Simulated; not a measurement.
**CaO (Fm-3m): Al_Ca, q = −1**

Wanted: the geometry of Al_Ca at charge −1 in CaO (Fm-3m), and the states that it brings. We take a cell of 54 host atoms with 1 Ca taken out and 1 Al put in.

Calculated with an electronic-structure code; plane-wave PAW DFT, r2SCAN; relaxation and single points of a defect supercell at fixed charge in a uniform background.

**1. Starting point**

The cell holds 54 atoms: 26 Ca, 27 O and 1 Al. Cell: a = 10.173 Å, b = 10.173 Å, c = 10.173 Å, α = 60.0°, β = 60.0°, γ = 60.0°. It derives from CaO (space group Fm-3m). Nearest the centre at fractional (0.667, 0.667, 0.333): Al51 at 0.00 Å, O28 at 2.40 Å, O44 at 2.40 Å, O32 at 2.40 Å, O34 at 2.40 Å, O46 at 2.40 Å, O50 at 2.40 Å, Ca21 at 3.39 Å. The cell carries charge −1.

Coordinates:

```xyz
54
Lattice="0.0000 7.1931 7.1931 7.1931 0.0000 7.1931 7.1931 7.1931 0.0000" Properties=species:S:1:pos:R:3 pbc="T T T"
Ca    0.0000    0.0000    0.0000
O     2.3977    2.3977    2.3977
Ca    2.3977    2.3977    0.0000
O     4.7954    4.7954    2.3977
Ca    4.7954    4.7954    0.0000
O     7.1931    7.1931    2.3977
Ca    2.3977    0.0000    2.3977
O     4.7954    2.3977    4.7954
Ca    4.7954    2.3977    2.3977
O     7.1931    4.7954    4.7954
Ca    7.1931    4.7954    2.3977
O     9.5908    7.1931    4.7954
Ca    4.7954    0.0000    4.7954
O     7.1931    2.3977    7.1931
Ca    7.1931    2.3977    4.7954
O     9.5908    4.7954    7.1931
Ca    9.5908    4.7954    4.7954
O    11.9885    7.1931    7.1931
Ca    0.0000    2.3977    2.3977
O     2.3977    4.7954    4.7954
Ca    2.3977    4.7954    2.3977
O     4.7954    7.1931    4.7954
Ca    4.7954    7.1931    2.3977
O     7.1931    9.5908    4.7954
Ca    2.3977    2.3977    4.7954
O     4.7954    4.7954    7.1931
Ca    4.7954    4.7954    4.7954
O     7.1931    7.1931    7.1931
Ca    7.1931    7.1931    4.7954
O     9.5908    9.5908    7.1931
Ca    4.7954    2.3977    7.1931
O     7.1931    4.7954    9.5908
Ca    7.1931    4.7954    7.1931
O     9.5908    7.1931    9.5908
Ca    9.5908    7.1931    7.1931
O    11.9885    9.5908    9.5908
Ca    0.0000    4.7954    4.7954
O     2.3977    7.1931    7.1931
Ca    2.3977    7.1931    4.7954
O     4.7954    9.5908    7.1931
Ca    4.7954    9.5908    4.7954
O     7.1931   11.9885    7.1931
Ca    2.3977    4.7954    7.1931
O     4.7954    7.1931    9.5908
Ca    4.7954    7.1931    7.1931
O     7.1931    9.5908    9.5908
Ca    7.1931    9.5908    7.1931
O     9.5908   11.9885    9.5908
Ca    4.7954    4.7954    9.5908
O     7.1931    7.1931   11.9885
Al    7.1931    7.1931    9.5908
O     9.5908    9.5908   11.9885
Ca    9.5908    9.5908    9.5908
O    11.9885   11.9885   11.9885
```

The host's dielectric constants go in as inputs: 3.85 for the electrons alone, 16.67 with the ions, computed on the host (DFPT, PBEsol, on the r2SCAN cell), and a cell off the functional's own equilibrium shifts the ionic part.

The cell's shortest repeat is 10.2 Å.

**2. Relaxing the atoms, r2SCAN**

Random displacements of about 0.05 Å break the site symmetry at the start, so that the relaxation can reach a distorted minimum if there is one. Forces are taken at one point at (¼, ¼, ¼). The cell holds 1 electron more than the neutral one, with a uniform background that keeps it neutral on the whole.

The input, qm1.relax/input.yaml:

```yaml
crystal:
  lattice:
    - [0.0, 2.39769239, 2.39769239]
    - [2.39769239, 0.0, 2.39769239]
    - [2.39769239, 2.39769239, 0.0]
  atoms:
    - { symbol: Ca, position: [0.0, 0.0, 0.0] }
    - { symbol: O, position: [0.5, 0.5, 0.5] }
  supercell: [3, 3, 3]
  defects: [{ substitution: { at: 50, symbol: Al } }]
total_charge: -1
basis:
  ecutwfc: 500
  xc_grid: 2
hamiltonian:
  xc: r2scan
  pseudopotentials: { kind: paw, paw: { folder: soft_1 } }
kpoints:
  mp_grid: { grid: [1, 1, 1], shift: [0.25, 0.25, 0.25] }
scf:
  occupations: { method: fixed }
  max_iter: 80
output:
  forces: true
  charged_corrections: { epsilon: 3.85, static_epsilon: 16.67 }
relax:
  f_tol: 0.02
  max_steps: 80
  random_displacement: { amplitude: 0.05, seed: 612 }
checkpoint:
  write: "../qm1.relax.run"
  compress: false
  write_wavefunctions: true
  write_every: 100000
```

On the command line:

```console
$ dft run input.yaml --threads 4 --pin off --max-ram 7536MiB --backend cpu --events-out ev --progress --plain --runs-dir out
```

Numbers of over 12 decimals in the logs are rounded to 6 here.

What it wrote:

```text
[... repeated set-up lines and file paths are left out, and long positions are rounded to six places ...]
Engine: dft, aarch64-unknown-linux-gnu
Pseudopotentials: kind: paw
Pseudopotential: Ca, paw, valence charge 10, recommended cutoff 500 eV (meta_gga), soft_1/Ca.paw
Pseudopotential: O, paw, valence charge 6, recommended cutoff 500 eV (meta_gga), soft_1/O.paw
Pseudopotential: Al, paw, valence charge 3, recommended cutoff 500 eV (meta_gga), soft_1/Al.paw
Functional definition: r2SCAN
  parameter k0 = 0.174
  parameter k1 = 0.065
  parameter a1 = 4.9479
  exchange = r2scan_x(k0 = k0, k1 = k1, a1 = a1)
  correlation = r2scan_c
Crystal: 54 atoms, lattice volume = 744.345 Å³
Basis set: ecut = 500 eV, 18883 PW (Γ), exchange–correlation on 150×150×150 points (8 copies of the dense FFT grid, shifted against one another)
Bands: 267, of which v1, the nominal top of the filled ones, is band 213 counted from 1 (212 counted from 0)
Symmetry: 1 space group operations
k-points: 1
Non-local potential: Ca, projectors of the file, l = 0: 3, l = 1: 2, l = 2: 2
Non-local potential: O, projectors of the file, l = 0: 2, l = 1: 2, l = 2: 1
Non-local potential: Al, projectors of the file, l = 0: 2, l = 1: 2, l = 2: 1
PAW form: soft (Blöchl's): semilocal exchange-correlation on the pseudo side does not see the compensation charge
PAW frozen core: Ca, regenerated for the run's functional (the file was generated under x = pbe(κ = 0.804, μ = 0.219515), c = pbe(β = 0.066725))
PAW frozen core: O, regenerated for the run's functional (the file was generated under x = pbe(κ = 0.804, μ = 0.219515), c = pbe(β = 0.066725))
PAW frozen core: Al, regenerated for the run's functional (the file was generated under x = pbe(κ = 0.804, μ = 0.219515), c = pbe(β = 0.066725))
PAW one-centre angular grid: Ca, 302 points (default); XC on 160 Gauss nodes
PAW one-centre angular grid: O, 302 points (default); XC on 160 Gauss nodes
PAW one-centre angular grid: Al, 302 points (default); XC on 160 Gauss nodes
Initial density: superposition of atomic densities (chi_scale 0.1, normalization cell, long waves kept (reshape's long-wave potential 0.24 eV rms))
Initial wavefunctions: pseudopotential atomic-orbital guess
Functional: x = r2scan, c = r2scan; τ floored in thin density (d = 2e-4 eV/Å³)
SCF iter   1: F=—  HF=-63350.883786 eV  |F-HF|=—  |Δ(HF+E_count)|=         —  Δρ=9.26e-2  dr2=7.13e1  dr2_τ=1.39e0  ethr=3.10e-3  ⟨swp⟩=10.0  Hψ=1422  notcnv=0  defer=54
preconditioner: auto → Resta (q_TF=auto, 2.486 Å⁻¹)  ε∞=3.1  [insulator: Δε(μ)=0.018 eV  Ē_g=18.105 eV  n_scr=180 (ndim 8)  ℏωp=26.3 eV  f_vac=0.000  ε∞_Penn≈3.1]
SCF iter   2: F=—  HF=-63341.905102 eV  |F-HF|=—  |Δ(HF+E_count)|=    8.98e0  Δρ=4.05e-2  dr2=1.33e1  dr2_τ=2.18e0  ethr=3.10e-3  ⟨swp⟩=4.0  Hψ=521  notcnv=0  defer=49
SCF iter   3: F=—  HF=-63340.931471 eV  |F-HF|=—  |Δ(HF+E_count)|=   9.74e-1  Δρ=1.79e-2  dr2=2.50e0  dr2_τ=1.56e-1  ethr=3.10e-3  ⟨swp⟩=2.0  Hψ=379  notcnv=0  defer=49
SCF iter   4: F=—  HF=-63341.964354 eV  |F-HF|=—  |Δ(HF+E_count)|=    1.03e0  Δρ=5.91e-3  dr2=2.08e-1  dr2_τ=2.57e-2  ethr=5.88e-4  ⟨swp⟩=4.0  Hψ=442  notcnv=0  defer=51
SCF iter   5: F=—  HF=-63342.019184 eV  |F-HF|=—  |Δ(HF+E_count)|=   5.48e-2  Δρ=2.97e-3  dr2=6.76e-2  dr2_τ=7.00e-3  ethr=4.88e-5  ⟨swp⟩=2.0  Hψ=313  notcnv=0  defer=51
SCF iter   6: F=—  HF=-63342.012509 eV  |F-HF|=—  |Δ(HF+E_count)|=   6.68e-3  Δρ=9.28e-4  dr2=5.11e-3  dr2_τ=6.60e-4  ethr=1.59e-5  ⟨swp⟩=2.0  Hψ=375  notcnv=0  defer=52
SCF iter   7: F=—  HF=-63342.015140 eV  |F-HF|=—  |Δ(HF+E_count)|=   2.63e-3  Δρ=2.47e-4  dr2=3.19e-4  dr2_τ=3.74e-5  ethr=1.20e-6  ⟨swp⟩=2.0  Hψ=331  notcnv=0  defer=52
SCF iter   8: F=—  HF=-63342.015384 eV  |F-HF|=—  |Δ(HF+E_count)|=   2.44e-4  Δρ=8.04e-5  dr2=3.94e-5  dr2_τ=4.60e-6  ethr=7.49e-8  ⟨swp⟩=3.0  Hψ=330  notcnv=0  defer=52
SCF iter   9: F=-63342.015377 eV  HF=-63342.015382 eV  |F-HF|=4.82e-6  |Δ(HF+E_count)|=   2.24e-6  Δρ=3.04e-5  dr2=6.94e-6  dr2_τ=7.41e-7  ethr=2.35e-9  ⟨swp⟩=6.0  Hψ=765  notcnv=0
SCF 1 converged in 9 iterations: F = -63342.015377 eV  dr2 = 6.94e-6
  greatest PAW one-centre occupation: 0.995 electrons in one spin orbital (limit 2), on the Ca atom at site 8 (counted from 0), in its partial waves of l = 0
relax step   1: F+E_penalty+E_count = -63342.01537738 eV  Δ(F+E_penalty+E_count) = +0.000e0 eV  max|allowed force component| = 1.138e0 eV/Å  Δτ_max = 0.0000 Å  (9 SCF iters, dr2 threshold 1.00e-5 eV, accepted)
[... the SCF cycles and remarks between the steps are left out from here to the last step ...]
relax step   2: F+E_penalty+E_count = -63342.02660795 eV  Δ(F+E_penalty+E_count) = -1.123e-2 eV  max|allowed force component| = 1.135e0 eV/Å  Δτ_max = 0.1657 Å  (7 SCF iters, dr2 threshold 8.10e-5 eV, accepted)
relax step   3: F+E_penalty+E_count = -63343.31280143 eV  Δ(F+E_penalty+E_count) = -1.286e0 eV  max|allowed force component| = 6.549e-1 eV/Å  Δτ_max = 0.1578 Å  (7 SCF iters, dr2 threshold 8.05e-5 eV, accepted)
relax step   4: F+E_penalty+E_count = -63343.40928075 eV  Δ(F+E_penalty+E_count) = -9.648e-2 eV  max|allowed force component| = 3.110e-1 eV/Å  Δτ_max = 0.1946 Å  (5 SCF iters, dr2 threshold 1.00e-4 eV, accepted)
relax step   5: F+E_penalty+E_count = -63343.49046748 eV  Δ(F+E_penalty+E_count) = -8.119e-2 eV  max|allowed force component| = 3.988e-1 eV/Å  Δτ_max = 0.2000 Å  (7 SCF iters, dr2 threshold 2.18e-5 eV, accepted)
relax step   6: F+E_penalty+E_count = -63343.56999050 eV  Δ(F+E_penalty+E_count) = -7.952e-2 eV  max|allowed force component| = 3.837e-1 eV/Å  Δτ_max = 0.2000 Å  (6 SCF iters, dr2 threshold 3.59e-5 eV, accepted)
relax step   7: F+E_penalty+E_count = -63343.64663833 eV  Δ(F+E_penalty+E_count) = -7.665e-2 eV  max|allowed force component| = 2.227e-1 eV/Å  Δτ_max = 0.2000 Å  (6 SCF iters, dr2 threshold 1.00e-4 eV, accepted)
relax step   8: F+E_penalty+E_count = -63343.67646541 eV  Δ(F+E_penalty+E_count) = -2.983e-2 eV  max|allowed force component| = 2.180e-2 eV/Å  Δτ_max = 0.0601 Å  (6 SCF iters, dr2 threshold 1.67e-5 eV, accepted)
relax step   9: F+E_penalty+E_count = -63343.67646670 eV  Δ(F+E_penalty+E_count) = -1.284e-6 eV  max|allowed force component| = 2.153e-2 eV/Å  Δτ_max = 0.0000 Å  (4 SCF iters, accepted)
SCF iter   1: F=—  HF=-63343.674457 eV  |F-HF|=—  |Δ(HF+E_count)|=         —  Δρ=2.98e-4  dr2=6.45e-4  dr2_τ=6.02e-3  ethr=1.52e-6  ⟨swp⟩=5.0  Hψ=477  notcnv=0  defer=51
SCF iter   2: F=—  HF=-63343.675343 eV  |F-HF|=—  |Δ(HF+E_count)|=   8.85e-4  Δρ=1.35e-4  dr2=1.23e-4  dr2_τ=1.22e-5  ethr=1.52e-7  ⟨swp⟩=2.0  Hψ=495  notcnv=0  defer=51
SCF iter   3: F=—  HF=-63343.675349 eV  |F-HF|=—  |Δ(HF+E_count)|=   6.72e-6  Δρ=6.59e-5  dr2=2.89e-5  dr2_τ=4.32e-6  ethr=2.90e-8  ⟨swp⟩=2.0  Hψ=398  notcnv=0  defer=48
SCF iter   4: F=—  HF=-63343.676794 eV  |F-HF|=—  |Δ(HF+E_count)|=   1.44e-3  Δρ=1.77e-5  dr2=1.89e-6  dr2_τ=2.92e-7  ethr=6.79e-9  ⟨swp⟩=2.0  Hψ=328  notcnv=0  defer=48
SCF iter   5: F=—  HF=-63343.676795 eV  |F-HF|=—  |Δ(HF+E_count)|=   1.00e-6  Δρ=4.73e-6  dr2=1.47e-7  dr2_τ=2.91e-8  ethr=4.43e-10  ⟨swp⟩=2.0  Hψ=398  notcnv=0  defer=48
SCF iter   6: F=-63343.676795 eV  HF=-63343.676795 eV  |F-HF|=3.03e-9  |Δ(HF+E_count)|=   2.76e-8  Δρ=2.20e-6  dr2=2.55e-8  dr2_τ=3.07e-9  ethr=2.35e-11  ⟨swp⟩=4.0  Hψ=706  notcnv=0
SCF 10 converged in 6 iterations: F = -63343.676795 eV  dr2 = 2.55e-8
relax step  10: F+E_penalty+E_count = -63343.67679456 eV  Δ(F+E_penalty+E_count) = -3.279e-4 eV  max|allowed force component| = 3.094e-3 eV/Å  Δτ_max = 0.0044 Å  (6 SCF iters, accepted)
NSCF: frozen V_eff on 1 k-points
the band table was solved once a step of the walk had ended and its energy, with any forces and stress, was formed, with the checks that follow a solve (1238 applications of the Hamiltonian). They found nothing against the state; [...]
iter 1 solved again at ethr=5.99e-12 eV; its pass at ethr=3.10e-3 eV (dr2=2.55e-8 eV) is discarded
SCF iter   1: F=—  HF=-63343.676795 eV  |F-HF|=—  |Δ(HF+E_count)|=         —  Δρ=2.20e-6  dr2=2.55e-8  dr2_τ=3.07e-9  ethr=5.99e-12  ⟨swp⟩=1.0  Hψ=745  notcnv=0
SCF iter   2: F=-63343.676795 eV  HF=-63343.676795 eV  |F-HF|=2.49e-9  |Δ(HF+E_count)|=   3.46e-9  Δρ=1.07e-6  dr2=5.91e-9  dr2_τ=8.57e-10  ethr=5.98e-12  ⟨swp⟩=4.0  Hψ=594  notcnv=0
SCF 11 converged in 2 iterations: F = -63343.676795 eV  dr2 = 5.91e-9
NSCF: frozen V_eff on 1 k-points
the band table was solved once a step of the walk had ended and its energy, with any forces and stress, was formed, with the checks that follow a solve (878 applications of the Hamiltonian). They found nothing against the state; [...]
SCF converged after 2 iterations
Free energy (F): -63343.676795 eV
Harris-Foulkes:  -63343.676795 eV  (|F-HF|=2.49e-9)
Internal energy: -63343.676795 eV  (E = F + TS)
E sigma→0 (E₀):  -63343.676795 eV
Fermi energy:    11.036941 eV
--- Per-component energies (eV) ---
  E_band       = -2976.906741
  E_kinetic    = 11308.440983
  E_local      = -24067.584138  (includes V_loc(G=0)·N_el)
  E_nonlocal   = 3738.914104
  E_hartree    = 8083.553346
  E_xc         = -5320.635615
  E_vxc        = -7559.335949  (∫ρ·V_xc dr)
  E_paw        = -27572.521737  (= ΣΔE_a)
  E_vpaw       = -3028.442653  (= ΣTr[D̂ρ^β])
  E_aug_tail   = 0.007211  (compensation charges beyond the density's cutoff)
  E_vtau       = 463.986983  (kinetic-family band-sum trace: ∫τ·v_τ [+ j·A + Jᵃ·Aᵃ] dr)
  E_ewald      = -29507.191127
  E_core_change = -6.659822  (= ΣΔE_core)
  E_smearing   = -0.000000  (= −TS)
  E_closure    = -0.000000  (closes the sum)
  E_deformation_potential = -19.070967  (in the stress; not in F)
  Σ components = -63343.676795   (vs F -63343.676795, Δ=0.00e0)
--- Forces (eV/Å), atoms counted from 1 ---
  atom   1  Ca     0.00010800     0.00059948    -0.00199353
  atom   2  O     -0.00003254    -0.00102626    -0.00084050
  [... 25 atoms left out ...]
  atom  28  O     -0.00003789    -0.00018723     0.00127305
  [... 3 atoms left out ...]
  atom  32  O      0.00003613     0.00022853    -0.00109856
  atom  33  Ca     0.00179745     0.00112505     0.00131365
  atom  34  O      0.00107610    -0.00284345     0.00010977
  atom  35  Ca    -0.00075250     0.00012922     0.00099195
  [... 8 atoms left out ...]
  atom  44  O     -0.00099955     0.00054903    -0.00250770
  atom  45  Ca     0.00173397     0.00052256     0.00161693
  atom  46  O     -0.00303166     0.00027856    -0.00168594
  [... 3 atoms left out ...]
  atom  50  O      0.00073201    -0.00090479     0.00166559
  atom  51  Al    -0.00205032    -0.00299763     0.00124235
  [... 3 atoms left out ...]
  max |Σ_I F_I| component: 1.10e-2 eV/Å
--- Charged-cell corrections in eV (Makov–Payne, q = -1.000 e, ε = 16.670) ---
  F (periodic)     = -63343.676795  (uncorrected; the corrections below are reported, never added to it)
  E_corr1          = +0.137647  (monopole, q²α_M/2εL)
  F Makov-Payne    = -63343.539147  (F + E_corr1; no measured alignment; for a localised charge, not one spread in a band: unchecked)
  no potential alignment in this run, which stands beside a crystal: run the host's input off dft write-host-input, and read the two finished runs by dft place-levels (neither reads a slab, a wire or a sheet, whose cell leaves a vacuum)
--- Band table (eV) ---
  k-point 0: bands = ["-31.9126", "-31.8834", "-31.8833", "-31.8209", [... 259 left out ...] "15.5948", "15.6322", "15.6322", "15.7313"]
--- Relaxed structure (10 steps of the walk, 10 accepted, 0 SCFs on fresh bases) ---
  F+E_penalty+E_count = -63343.67679456 eV   max|allowed force component| = 3.094e-3 eV/Å
  atoms:
    - { symbol: Ca, position: [0.007387, 0.005941, -0.002299] }
    - { symbol: O, position: [0.167192, 0.165637, 0.170795] }
    [... 25 atoms left out ...]
    - { symbol: O, position: [0.510821, 0.509320, 0.477422] }
    [... 3 atoms left out ...]
    - { symbol: O, position: [0.510838, 0.808189, 0.178576] }
    - { symbol: Ca, position: [0.326841, 0.663696, 0.332882] }
    - { symbol: O, position: [0.469535, 0.856988, 0.526399] }
    - { symbol: Ca, position: [0.335666, 0.673709, 0.663237] }
    [... 8 atoms left out ...]
    - { symbol: O, position: [0.809640, 0.509425, 0.178614] }
    - { symbol: Ca, position: [0.665216, 0.325304, 0.332924] }
    - { symbol: O, position: [0.858487, 0.468102, 0.526300] }
    [... 3 atoms left out ...]
    - { symbol: O, position: [0.858598, 0.856979, 0.137311] }
    - { symbol: Al, position: [0.648739, 0.647281, 0.316595] }
    [... 3 atoms left out ...]
```

Wall time 2.5 min (4 threads of Arm Neoverse V1, shared host); peak memory 1.9 GiB.

The steps of the relaxation:

```
step  energy less that of the first step (eV)  largest force component (eV/Å)
   1                                   0.0000                          1.1385
   2                                  -0.0112                          1.1351
   3                                  -1.2974                          0.6549
   4                                  -1.3939                          0.3110
   5                                  -1.4751                          0.3988
   6                                  -1.5546                          0.3837
   7                                  -1.6313                          0.2227
   8                                  -1.6611                          0.0218
   9                                  -1.6611                          0.0215
  10                                  -1.6614                          0.0031
```

The atoms that moved most (Å, from the sites as typed, ahead of the random displacement, the mean shift of all atoms taken out):

```
atom      dx      dy      dz  length
Al51  -0.262  -0.262  -0.262   0.454
 O34   0.358  -0.042  -0.043   0.363
 O50  -0.043  -0.042   0.358   0.363
 O46  -0.042   0.357  -0.042   0.362
 O44   0.152  -0.097  -0.097   0.205
 O28  -0.097  -0.097   0.151   0.204
 O32  -0.097   0.151  -0.097   0.204
Ca39  -0.123  -0.015  -0.123   0.175
```

The largest force component ends at 0.0031 eV/Å, within the tolerance of 0.02 eV/Å. The energy fell by 1.66 eV, counted from the randomly displaced start.

Neighbours of Al51 at the end:

```
atom  distance (Å)
 O44         1.998
 O28         1.998
 O32         1.998
 O46         3.033
 O34         3.034
 O50         3.034
Ca33         3.117
Ca45         3.117
Ca49         3.118
```

(Continued in part 2 of 2.)

[Logs are printed without paths, hosts, clocks, repeated set-up lines and the standing remarks that a program may print on its own settings, such as how far it seeks lower states.]

[Hosts, paths, dates, database ids (printed as entryN), source tags and the programs' standing remarks are cut or masked in the printed files.]

[A defect's name tells the site on which it was built; relaxed atoms can leave that site.]

[For some hosts the program warned that the k-mesh of the response run may be too coarse for force constants and the static dielectric constant; such warnings are not shown here.]
